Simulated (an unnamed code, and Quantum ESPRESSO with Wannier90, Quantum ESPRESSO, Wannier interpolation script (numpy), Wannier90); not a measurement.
# MnGa in the unnamed code and in Quantum ESPRESSO with Wannier90

Aim: run one cell of MnGa through two programs and see how far the Hall conductivities agree.

Calculated with the unnamed code, and Quantum ESPRESSO with Wannier90; PBE, plane waves, spinors with spin–orbit coupling; Wannier interpolation.

This is a report of a sequence of runs, with most program output left out.

## (1) Set-up

It takes space group P-6m2 (No. 187, hexagonal). Conventional cell: a = 2.747 Å, b = 2.747 Å, c = 4.119 Å, α = 90.00°, β = 90.00°, γ = 120.00°. Nearest to Mn lie 6 Ga at 2.60 Å and 6 Mn at 2.75 Å. Ga has 6 Mn at 2.60 Å and 6 Ga at 2.75 Å nearest. Farther neighbours are not listed.

Coordinates:

```cif
data_structure
_symmetry_space_group_name_H-M 'P 1'
_symmetry_Int_Tables_number 1
_cell_length_a 2.7474
_cell_length_b 2.7474
_cell_length_c 4.1188
_cell_angle_alpha 90.000
_cell_angle_beta 90.000
_cell_angle_gamma 120.000
_cell_volume 26.92
loop_
_atom_site_label
_atom_site_type_symbol
_atom_site_fract_x
_atom_site_fract_y
_atom_site_fract_z
_atom_site_occupancy
Mn1 Mn 0.00000 0.00000 0.00000 1
Ga2 Ga 0.33333 0.66667 0.50000 1
```

The cell is taken from the Materials Project. The cell comes from a database of computed structures and need not be a phase that has been made.

## (2) SCF on spinors, the unnamed code

Without spin–orbit coupling the anomalous Hall conductivity of a collinear magnet vanishes, so the run uses two-component states. It also sets the energy scale for the windows of the Wannier step. With the coupling on, the direction of the moments lowers the symmetry and decides which components may be finite. A path through the zone is solved too, as a test for the model.

Starting order: parallel moments, majority spin along (0.00, 0.00, 1.00).

Input file input.yaml:

```yaml
crystal:
  lattice:
    - [2.7474042958, 0.0, 0.0]
    - [-1.3737021479, 2.3793219146, 0.0]
    - [0.0, 0.0, 4.118838]
  atoms:
    - { symbol: Mn, position: [0.0, 0.0, 0.0], spin: 3.5, spin_axis: [0.0, 0.0, 1.0] }
    - { symbol: Ga, position: [0.33333333, 0.66666667, 0.5] }
kpoints:
  mp_grid: { grid: [9, 9, 5] }
  band_path:
    path:
      - [0.0, 0.0, 0.0]
      - [0.5, 0.0, 0.0]
      - [0.3333333333, 0.3333333333, 0.0]
      - [0.0, 0.0, 0.0]
      - [0.0, 0.0, 0.5]
      - [0.5, 0.0, 0.5]
    npoints: 15
scf:
  occupations: { method: fermi_dirac, width: 0.05 }
  n_extra_bands: 18
  max_iter: 120
hamiltonian:
  xc: pbe
  pseudopotentials: { kind: nc_fr }
magnetization:
  noncollinear: true
  spin_orbit: true
basis:
  ecutwfc: 1040.0
output:
  write_bands: true
  eigenvalues: true
checkpoint:
  write: ck
```

The run is started by

```console
$ dft run input.yaml --threads 2 --pin off --max-ram 6144MiB --backend cpu --events-out ev --progress --plain --runs-dir out
```

Elapsed: 77 s, on 2 threads of Arm Neoverse V1, shared host; peak memory 0.62 GiB; 2.5 min of CPU time.

This step gave:

```
Fermi energy  : 15.91 eV
magnetization : 2.100 μB
```

The run ends ferromagnetic, in the typed pattern.

The cutoff lies under the one recommended for these potentials, to save time; total energies need not be converged at it.

## (3) Overlaps and projections

Hall sums need up to millions of k-points, far too many to solve directly. Wannier functions carry the Hamiltonian from a coarse mesh to any point. States in the frozen window are kept exactly on the mesh, and the wide outer window gives the s and p orbitals states to project on.

Trial orbitals: Mn 4s, Mn 4p, Mn 3d, Ga 4s and Ga 4p (26 spinor functions). The windows are counted from the Fermi energy of the run before: outer to 44.0 eV above it, frozen to 3.0 eV.

input.yaml, the sections that differ from step 2:

```yaml
kpoints:
  mp_grid: { grid: [9, 9, 5] }
checkpoint:
  read: ck
  post_process_only: true
output:
  wannier:
    kmesh: [6, 6, 4]
    projections:
      - { species: Mn, l: s, shell: 4 }
      - { species: Mn, l: p, shell: 4 }
      - { species: Mn, l: d, shell: 3 }
      - { species: Ga, l: s, shell: 4 }
      - { species: Ga, l: p, shell: 4 }
    seedname: w
    disentanglement:
      window: [4.47, 59.87]
      frozen_window: [4.47, 18.91]
      conv_tol: 1.0e-07
      mix: 1.0
    minimise: true
    conv_tol: 1.0e-05
    max_iter: 1500
    write_tb: true
    ahc: { kmesh: [18, 18, 12], sigma_tolerance_s_per_cm: 50.0 }
# crystal, scf, hamiltonian, magnetization, basis: as in step 2
```

The job ended after 3.3 min (2 threads; peak memory 1.4 GiB; 6.4 min of CPU time).

This step gave:

```
gauge-invariant spread                         : 18.71 Å²
total spread                                   : 23.92 Å²
line searches of the spread                    : 66
subspace iterations                            : 370
mean miss of frozen states between mesh points : 0.01367 eV
```

The run warns that some states missed the solver's threshold; the test on the path below shows whether that reached the model.

## (4) Interpolation on dense meshes

The Berry curvature peaks sharply where spin–orbit coupling splits states near the Fermi energy, so the sum is repeated on finer meshes, and a temperature smooths the occupation step.

A script picks the subspace from the projections, lowers the spread by a short descent, and takes spin and orbital operators from the orthonormalised projections. Pairs of states closer than 0.02 eV are damped in the spin and orbital sums (the key broadening serves the optics alone). Meshes are rounded to multiples of the Wannier mesh, and the results are averaged over the point group, which imposes its zeros and equalities. The tops of the windows are set anew from the energies on the Wannier mesh. Vectors are given as (σ_yz, σ_zx, σ_xy). The axis is that of the majority spin, which the programs print as a positive magnetization (up less down electrons); the magnetic moment of electrons points against their spin, so papers that count along it give the other sign.

Input file berry.in:

```
seed = w
model = projections
fermi_energy = 15.91189
temperature = 100
threads = 2
electrons = 10
moments = -0.000 0.000 2.081  -0.000 0.000 -0.051
meshes = 24 24 16  54 54 36  84 84 56
reduce_mesh = true
outer_window = 4.47 59.00
frozen_window = 4.47 18.91
subspace_iterations = 15
spread_steps = 150
start = atomic
broadening = 0.05
plane = -0.0 -0.5 -0.5  0 1 0  0 0 1
plane_points = 61
node_window = 0.2
node_mesh = 14
tight_binding_limit = true
bands_file = bands.tsv
path = 0 0 0  0.5 -0 0  0.33333333 0.33333333 0  0 0 0  0 0 0.5  0.5 -0 0.5
check_window = 1.5
```

The run is started by

```console
$ python berry.py berry.in
```

Wall time 91 s (2 threads); peak memory 0.65 GiB.

The model follows the run's bands within 1.5 eV of the Fermi energy to 13 meV r.m.s. and 126 meV at worst, inside the 50 and 400 meV that were set as limits.

On the meshes from coarse to fine the Hall conductivity along the spin axis at 100 K reads -329, -303 and -297 S/cm. The last step changes it by about 2 %.

On the meshes from coarse to fine the spin Hall component z:xy at 100 K reads -16, -21 and -34 (hbar/e) S/cm. The last step changes it by about 38 %, so the sum is not converged.

T = 100 K, mesh [84, 84, 56]. Table of anomalous Hall conductivity, xy by shift of the Fermi energy, zero at the neutral filling:

```csv
shift of the Fermi energy (eV),"anomalous Hall conductivity, xy (S/cm)"
-1.50,776
-1.40,561
-1.30,461
-1.20,67.7
-1.10,-221
-1.00,-130
-0.90,-357
-0.80,-493
-0.65,-154
-0.55,-113
-0.45,-227
-0.35,-134
-0.25,-177
-0.15,-207
-0.05,-244
0.00,-297
0.05,-353
0.15,-504
0.25,-311
0.35,-677
0.45,-1158
0.55,-913
0.65,-580
0.80,-184
0.90,-184
1.00,-182
1.10,-249
1.20,-246
1.30,-351
1.40,-239
1.50,-248
```

T = 100 K, mesh [84, 84, 56]. Spin Hall conductivity, z:xy against shift of the Fermi energy, zero at the neutral filling:

shift of the Fermi energy (eV), spin Hall conductivity, z:xy ((hbar/e) S/cm) and a bar from the least value:
```
    -1.50       -556 
    -1.40       -309 ###########
    -1.30       -176 #################
    -1.20        -91 ####################
    -1.10       -113 ###################
    -1.00        -71 #####################
    -0.90         44 ##########################
    -0.80        128 ##############################
    -0.65        -31 #######################
    -0.55        -19 ########################
    -0.45         -2 ########################
    -0.35        -42 #######################
    -0.25        -25 #######################
    -0.15        -42 #######################
    -0.05        -44 ######################
     0.00        -34 #######################
     0.05        -19 ########################
     0.15        -41 #######################
     0.25        -54 ######################
     0.35        -59 ######################
     0.45       -298 ###########
     0.55       -146 ##################
     0.65        -17 ########################
     0.80        -15 ########################
     0.90        -15 ########################
     1.00         -7 ########################
     1.10        -19 ########################
     1.20          1 ########################
     1.30        -12 ########################
     1.40        -20 ########################
     1.50        -24 #######################
```

## (5) The state with spin–orbit coupling, Quantum ESPRESSO

The second program starts from the same cell and the same pattern of moments (typed as fractions of the valence charge, somewhat larger).

Starting order: parallel moments, majority spin along (0.00, 0.00, 1.00).

Input file scf.in:

```
&control
  calculation = 'scf', prefix = 'w', outdir = './tmp', pseudo_dir = './pseudo'
/
&system
  ibrav = 0, nat = 2, ntyp = 2
  ecutwfc = 82
  occupations = 'smearing', smearing = 'fd', degauss = 0.003675
  nbnd = 47
  noncolin = .true., lspinorb = .true.
  starting_magnetization(1) = 0.350, angle1(1) = 0.0000, angle2(1) = 0.0000
/
&electrons
  conv_thr = 1e-09, mixing_beta = 0.4, mixing_mode = 'plain', electron_maxstep = 100
/
CELL_PARAMETERS angstrom
 2.74740430 0.00000000 0.00000000
 -1.37370215 2.37932191 0.00000000
 0.00000000 0.00000000 4.11883800
ATOMIC_SPECIES
 Mn 1.0 Mn.upf
 Ga 1.0 Ga.upf
ATOMIC_POSITIONS crystal
 Mn 0.00000000 0.00000000 0.00000000
 Ga 0.33333333 0.66666667 0.50000000
K_POINTS automatic
 9 9 5 0 0 0
```

The run is started by

```console
$ OMP_NUM_THREADS=1 mpirun -n 2 pw.x -nk 2 -in scf.in > scf.out
```

Read from the output:

```
Fermi energy           : 15.91 eV
magnetization          : 0, 0, 2.09 μB
absolute magnetization : 2.43 μB
```

The run ends ferromagnetic, in the typed pattern.

## (6) States on the Wannier mesh

This interface needs every point of a uniform mesh, without symmetry, and many empty states for the outer window.

Input file nscf.in:

```
&control
  calculation = 'nscf', prefix = 'w', outdir = './tmp', pseudo_dir = './pseudo', verbosity = 'low'
/
&system
  ibrav = 0, nat = 2, ntyp = 2
  ecutwfc = 82
  occupations = 'smearing', smearing = 'fd', degauss = 0.003675
  nbnd = 72
  noncolin = .true., lspinorb = .true.
  starting_magnetization(1) = 0.350, angle1(1) = 0.0000, angle2(1) = 0.0000
  nosym = .true., noinv = .true.
/
&electrons
  conv_thr = 1e-09, mixing_beta = 0.4, mixing_mode = 'plain', electron_maxstep = 100, diago_full_acc = .true.
/
CELL_PARAMETERS angstrom
 2.74740430 0.00000000 0.00000000
 -1.37370215 2.37932191 0.00000000
 0.00000000 0.00000000 4.11883800
ATOMIC_SPECIES
 Mn 1.0 Mn.upf
 Ga 1.0 Ga.upf
ATOMIC_POSITIONS crystal
 Mn 0.00000000 0.00000000 0.00000000
 Ga 0.33333333 0.66666667 0.50000000
K_POINTS crystal
144
 0.0000000000 0.0000000000 0.0000000000 0.00694444
 0.0000000000 0.0000000000 0.2500000000 0.00694444
 0.0000000000 0.0000000000 0.5000000000 0.00694444
 ... (the rest of the uniform mesh)
```

The run is started by

```console
$ OMP_NUM_THREADS=1 mpirun -n 2 pw.x -nk 2 -in nscf.in > nscf.out
```

## (7) The interface to Wannier90

Overlaps between neighbouring points give spreads and the position operator; the spin matrices serve the spin current.

Input file pw2wan.in:

```
&inputpp
  outdir = './tmp', prefix = 'w', seedname = 'w'
  write_mmn = .true., write_amn = .true., write_spn = .true., spn_formatted = .true.
/
```

The run is started by

```console
$ OMP_NUM_THREADS=1 mpirun -n 2 pw2wannier90.x -in pw2wan.in > pw2wannier90.out
```

## (8) Wannier90

The subspace is chosen for smoothness across the zone with the frozen states kept; with no localisation steps the functions are the projections of the trial orbitals on that subspace.

Input file w.win:

```
num_wann = 26
num_bands = 54
exclude_bands = 1-18
dis_win_max = 45.59
dis_froz_max = 18.91
dis_num_iter = 100
dis_conv_tol = 1e-7
dis_mix_ratio = 0.8
num_iter = 0
conv_tol = 1e-6
conv_window = 4
num_print_cycles = 50
guiding_centres = true
spinors = true
spn_formatted = true
write_u_matrices = true
begin projections
f=0.000000,0.000000,0.000000:s;p;d
f=0.333333,0.666667,0.500000:s;p
end projections
begin unit_cell_cart
ang
 2.74740430 0.00000000 0.00000000
 -1.37370215 2.37932191 0.00000000
 0.00000000 0.00000000 4.11883800
end unit_cell_cart
begin atoms_frac
Mn 0.00000000 0.00000000 0.00000000
Ga 0.33333333 0.66666667 0.50000000
end atoms_frac
mp_grid = 6 6 4
begin kpoints
 0.0000000000 0.0000000000 0.0000000000
 0.0000000000 0.0000000000 0.2500000000
 0.0000000000 0.0000000000 0.5000000000
 ... (the rest of the uniform mesh)
end kpoints
```

The run is started by

```console
$ OMP_NUM_THREADS=1 mpirun -n 2 wannier90.x w > wannier90.out
```

Hardware: 2 MPI ranks.

Wannier90's subspace iteration was stopped at its cap, which is common practice; the check of the interpolation is the first test of the model.

Numbers from this step:

| Quantity | Value |
| --- | --- |
| gauge-invariant spread | 22.98 Å² |
| diagonal spread | 0.4601 Å² |
| off-diagonal spread | 17.22 Å² |
| total spread | 40.66 Å² |

Interpolated by postw90 (geninterp) along a path through the zone, the model misses the run's bands near the Fermi energy by 12 meV r.m.s. (103 meV at most).

## (9) Interpolation on dense meshes

The same sums are made on Wannier90's model.

A script takes Wannier90's subspace and gauge as they are, with no iterations of its own, and reads the exact spin matrices. Pairs of states closer than 0.02 eV are damped in the spin and orbital sums (the key broadening serves the optics alone). Meshes are rounded to multiples of the Wannier mesh, and the results are averaged over the point group, which imposes its zeros and equalities. Vectors are given as (σ_yz, σ_zx, σ_xy). The axis is that of the majority spin, which the programs print as a positive magnetization (up less down electrons); the magnetic moment of electrons points against their spin, so papers that count along it give the other sign.

Input file berry.in:

```
seed = w
model = wannier90
reduce_mesh = true
fermi_energy = 15.91147
temperature = 100
threads = 2
electrons = 10
moments = 0.000 0.000 2.204  -0.000 0.000 -0.088
meshes = 24 24 16  54 54 36  84 84 56
outer_window = 4.42 45.59
frozen_window = 4.42 18.91
broadening = 0.2
plane = -0.0 -0.5 -0.5  0 1 0  0 0 1
plane_points = 61
node_window = 0.2
node_mesh = 14
```

The run is started by

```console
$ python berry.py berry.in
```

Elapsed: 66 s, on 2 threads; peak memory 0.38 GiB.

The model follows the run's bands within 1.5 eV of the Fermi energy to 12 meV r.m.s. and 103 meV at worst, inside the 50 and 400 meV that were set as limits.

On the meshes from coarse to fine the Hall conductivity along the spin axis at 100 K reads -347, -286 and -284 S/cm. The last step changes it by under 1 %.

On the meshes from coarse to fine the spin Hall component z:xy at 100 K reads -26, -36 and -35 (hbar/e) S/cm. The last step changes it by about 4 %.

## (10) The two chains compared

Potentials: norm-conserving in the unnamed code, norm-conserving in Quantum ESPRESSO (the same PseudoDojo files). Cutoffs 1040 and 1115.7 eV, self-consistent meshes 9×9×5 and 9×9×5, smearing 0.05 and 0.05 eV.

```csv
quantity,unnamed code,Quantum ESPRESSO
Hall conductivity along the spin axis (S/cm),-297,-284
spin Hall conductivity ((hbar/e) S/cm),-34,-35
"miss along the path near the Fermi energy, r.m.s. (eV)",0.01288,0.012
```

The runs together. Table of anomalous Hall conductivity by shift of the Fermi energy, zero at the neutral filling:

```csv
shift of the Fermi energy (eV),unnamed code (S/cm),Quantum ESPRESSO (S/cm)
-1.50,776,776
-1.40,561,504
-1.35,584,396
-1.25,192,118
-1.20,67.7,6.2
-1.10,-221,-235
-1.00,-130,-79.7
-0.95,-224,-172
-0.85,-474,-420
-0.75,-256,-239
-0.70,-160,-178
-0.60,-85.3,-102
-0.55,-113,-182
-0.45,-227,-98.8
-0.35,-134,-185
-0.30,-158,-224
-0.20,-215,-202
-0.10,-250,-242
-0.05,-244,-240
0.00,-297,-284
0.05,-353,-392
0.10,-560,-557
0.20,-299,-295
0.30,-468,-462
0.35,-677,-678
0.45,-1158,-1205
0.55,-913,-868
0.60,-683,-622
0.70,-317,-423
0.75,-212,-43.6
0.85,-244,-227
0.95,-177,-182
1.00,-182,-166
1.10,-249,-260
1.20,-246,-269
1.25,-285,-306
1.35,-345,-272
1.40,-239,-272
1.50,-248,-227
```

## (11) A check by hand

The volume an atom is 13.46 Å³, and its cube root, d = 2.38 Å, serves as a length scale. One conductance quantum over that length gives (e²/h)/d = 3.874×10⁻⁵ S / 2.38×10⁻⁸ cm = 1628 S/cm. The computed -284 S/cm is -0.17 of that. For a sample with a resistivity of 50 μΩ cm (σ = 2×10⁴ S/cm, a value assumed for the example) the Hall angle would be -284/20000 = -1.4 %.

## (12) Summary of results

| Item | Value |
| --- | --- |
| Hall conductivity along the spin axis, the unnamed code | -297 S/cm |
| Hall conductivity along the spin axis, Quantum ESPRESSO | -284 S/cm |
| spin Hall conductivity, the unnamed code | -34 (hbar/e) S/cm |
| spin Hall conductivity, Quantum ESPRESSO | -35 (hbar/e) S/cm |

In words: The Hall conductivities, -297 and -284, differ by 4.4 % of the larger. At the Fermi energy the spin Hall values are small in both programs, -34 and -35. In doubt for the unnamed code: the spin Hall value (not converged in the mesh; on the coarsest mesh the averaging over the point group removed a part that isn't small against it). A shift of the Fermi energy by ±0.1 eV moves the largest component of the unnamed-code model between -560 and -244 S/cm, so doping, disorder or another functional can change it much. Leaving out the off-diagonal position elements (the tight-binding limit) moves the Hall vector by 3.0 %. In doubt for Quantum ESPRESSO: the spin Hall value (on the coarsest mesh the averaging over the point group removed a part that isn't small against it). Over the scan the two curves (xy) lie furthest apart at a shift of -1.35 eV (584 against 396), which is 16 % of the larger curve's peak; it is a single point of the scan and may be an artefact of the mesh. Both models are summed by one script on like meshes, so this tests the states and the Wannier functions, not the sum. The spin operators differ too: projected for the unnamed code, exact for Quantum ESPRESSO. postw90, at 0 K, on coarse meshes and at the typed Fermi energy, gives a Hall vector of (0, 0, -212) S/cm on 18×18×12 and a spin Hall component z:xy of -38.2 on 18×18×12; sums at 0 K on such meshes scatter, so these are rough checks. The self-consistent runs give net moments of 2.10 and 2.09 μB a cell. In the results only the spin Hall component with the spin along the moments is given; where spin–orbit splittings are small, it also hangs on the damping of close pairs (0.02 eV here). Only the intrinsic part is computed; wherever there are carriers, scattering adds side-jump and skew parts of either sign. The typed magnetic state was kept; it was not shown to be the lowest, and a real sample may order otherwise. The cell comes from a database of computed structures and need not be a phase that has been made.

[Logs and program files are shortened in this print: banners, set-up blocks, solver, clock and traceback lines can be left out without a mark of their own.]

[Logs are printed without paths, hosts, clocks, repeated set-up lines and the standing remarks that a program may print on its own settings, such as how far it seeks lower states.]

[Hosts, paths, dates, database ids (printed as entryN), source tags and the programs' standing remarks are cut or masked in the printed files.]

[Where a cell is said to come from a database of computed structures, the database is the Materials Project.]

[Lattice constants of own cells that a recipe calls measured were typed without a cited source.]

[This study's Quantum ESPRESSO runs used version 7.5.]
